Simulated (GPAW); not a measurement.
# Energy-loss spectra of AlNi at finite momentum

What would EELS show for AlNi at finite q? The cell comes from an older database entry, whose edges can differ from later determinations, mostly by under a per cent.

Program: GPAW 26.7.0. Level of theory: DFT, PBE, plane-wave PAW (GPAW data sets), scalar-relativistic, RPA, finite momentum transfer. Results are calculated unless marked as measured.

Report form: the programs' logs are mostly left out.

The database entry behind the starting cell differs from later determinations by our own check (about 0.2 % short), so it need not match the best structure at ambient conditions.

### 1. The starting structure

The structure is cubic, space group Pm-3m (No. 221). The conventional cell has a = 2.881 Å, b = 2.881 Å, c = 2.881 Å, α = 90.00°, β = 90.00°, γ = 90.00°. Nearest to Ni lie 8 Al at 2.50 Å. Nearest to Al lie 8 Ni at 2.50 Å. Farther neighbours are not listed.

### 2. Ground state

The self-consistent density comes first; it also tells whether there is a gap, which decides the occupations and the need for a Drude term.

This step: DFT, PBE, plane-wave PAW (GPAW data sets), scalar-relativistic, ground state (GPAW 26.7.0).

gs.py reads:

```python
from ase import Atoms
from ase.dft.bandgap import bandgap
from gpaw import GPAW, PW, FermiDirac

atoms = Atoms(['Ni', 'Al'],
              cell=[[2.881000000000, 0.000000000000, 0.000000000000],
                    [0.000000000000, 2.881000000000, 0.000000000000],
                    [0.000000000000, 0.000000000000, 2.881000000000]],
              scaled_positions=[[0.500000000000, 0.500000000000, 0.500000000000],
                                [0.000000000000, 0.000000000000, 0.000000000000]],
              pbc=[True, True, True])
atoms.calc = GPAW(mode=PW(500), xc='PBE', kpts={'size': (8, 8, 8), 'gamma': True},
                  occupations=FermiDirac(0.05), maxiter=150, txt='gs.txt')
print('energy (eV)', atoms.get_potential_energy())
print('Fermi level (eV)', atoms.calc.get_fermi_level())
print('valence electrons', atoms.calc.get_number_of_electrons())
print('gap (eV)', bandgap(atoms.calc, output=None)[0])
print('direct gap (eV)', bandgap(atoms.calc, direct=True, output=None)[0])
atoms.calc.write('gs.gpw')
```

On the command line:

```
$ OMP_NUM_THREADS=1 python gs.py
```

The job ended after 7.1 s (1 thread of Arm Neoverse V1, shared host; peak memory 0.13 GiB).

This run has no spin polarisation, although Ni can carry a moment.

Read-outs, printed or worked out from the files:

- energy: -12.32 eV
- Fermi energy: 8.993 eV
- electrons: 19

There are states at the Fermi level within the smearing, so the occupations stay smeared.

### 3. Bands for the response

The response needs many more empty bands than the density does.

This step: DFT, PBE, plane-wave PAW (GPAW data sets), scalar-relativistic, bands at fixed density (GPAW 26.7.0).

nscf.py reads:

```python
from ase.dft.bandgap import bandgap
from gpaw import GPAW, FermiDirac

calc = GPAW('gs.gpw').fixed_density(kpts={'size': (15, 15, 15), 'gamma': True}, nbands=37, convergence={'bands': 31},
                                    occupations=FermiDirac(0.05), txt='nscf.txt')
print('gap (eV)', bandgap(calc, output=None)[0])
print('direct gap (eV)', bandgap(calc, direct=True, output=None)[0])
print('top band over the Fermi level (eV)', min(calc.get_eigenvalues(kpt=k)[30] for k in range(len(calc.get_ibz_k_points()))) - calc.get_fermi_level())
calc.write('full.gpw', mode='all')
```

On the command line:

```
$ OMP_NUM_THREADS=1 python nscf.py
```

Run time: 46 s. Hardware: 1 thread; peak memory 0.19 GiB.

### 4. Loss at finite momentum

The inverse dielectric function at finite momentum is what electrons and inelastic X-rays measure.

This step: DFT, PBE, plane-wave PAW (GPAW data sets), scalar-relativistic, RPA, finite momentum transfer (GPAW 26.7.0).

eels.py reads:

```python
import numpy as np
from gpaw.response.df import DielectricFunction

df = DielectricFunction('full.gpw', frequencies={'type': 'nonlinear', 'domega0': 0.03, 'omega2': 8},
                        ecut=50,
                        eta=0.15,
                        nbands=31,
                        txt='df.txt')
for i, q_c in enumerate([[0.0666666667, 0.0000000000, 0.0000000000], [0.1333333333, 0.0000000000, 0.0000000000], [0.2000000000, 0.0000000000, 0.0000000000], [0.2666666667, 0.0000000000, 0.0000000000], [0.3333333333, 0.0000000000, 0.0000000000], [0.4000000000, 0.0000000000, 0.0000000000]]):
    df.get_eels_spectrum(xc='RPA', q_c=np.array(q_c), filename=f'eels_{i}.csv')
```

On the command line:

```
$ OMP_NUM_THREADS=1 python eels.py
```

Run time: 58 s. Hardware: 1 thread; peak memory 0.22 GiB.

Numbers from this step:

```
centre of weight of the strongest loss peak in the window : 20.43 eV
```

The momentum lies along (1.00, 0.00, 0.00); sum at mesh points, not converged in k. Table of loss function −Im 1/ε(q,E) by energy loss; read off at these points:

```csv
energy loss (eV),q = 0.15 Å⁻¹,q = 0.29 Å⁻¹,q = 0.44 Å⁻¹,q = 0.58 Å⁻¹,q = 0.73 Å⁻¹,q = 0.87 Å⁻¹
0.0,0,0,0,0,0,0
2.0,0.0934,0.0654,0.0361,0.0278,0.0224,0.0180
4.0,0.112,0.106,0.0917,0.0771,0.0756,0.0774
6.0,0.104,0.0849,0.0920,0.112,0.104,0.0984
8.0,0.149,0.148,0.124,0.115,0.129,0.127
10.0,0.222,0.213,0.198,0.174,0.165,0.168
12.0,0.330,0.323,0.305,0.288,0.279,0.235
14.0,0.662,0.618,0.609,0.577,0.544,0.473
16.0,1.13,1.11,1.05,1.01,0.942,0.875
18.0,1.77,1.71,1.66,1.59,1.47,1.30
20.0,2.21,2.16,2.05,1.96,1.91,1.74
21.0,2.33,2.29,2.26,2.08,1.92,1.73
21.1,2.32,2.27,2.22,2.10,1.94,1.73
22.0,2.03,2.05,1.97,1.94,1.80,1.62
24.0,1.39,1.34,1.34,1.40,1.45,1.53
26.0,0.791,0.778,0.765,0.835,0.848,0.916
28.0,0.572,0.599,0.613,0.649,0.682,0.723
30.0,0.432,0.448,0.457,0.473,0.494,0.504
32.0,0.389,0.390,0.409,0.410,0.418,0.453
34.0,0.345,0.328,0.337,0.362,0.378,0.395
36.0,0.282,0.292,0.305,0.317,0.329,0.342
```

The loss function −Im 1/ε(q,E) (q = 0.15 Å⁻¹) has its highest peak at 21.0 eV.

### 5. Summary of results

```
centre of weight of the strongest loss peak in the window (loss at finite momentum, q = 0.14 per Å) : 20.4 eV
```

At q = 0.15 Å⁻¹ the loss function has distinct maxima near 19.7 eV, 21.0 eV and 29.0 eV. Loss at finite momentum: the centre of weight of the main loss peak, taken over the points above half height, moves from 20.4 eV at q = 0.15 Å⁻¹ to 21.0 eV at 0.73 Å⁻¹. Heights and fine structure depend on the k-mesh and the broadening typed. The window ends at 36 eV, and stronger loss can lie above it. 

[Machine, clock and banner lines and Python warnings are left out of the logs.]

[Logs are printed without paths, hosts, clocks, repeated set-up lines and the standing remarks that a program may print on its own settings, such as how far it seeks lower states.]

[Hosts, paths, dates, database ids (printed as entryN), source tags and the programs' standing remarks are cut or masked in the printed files.]
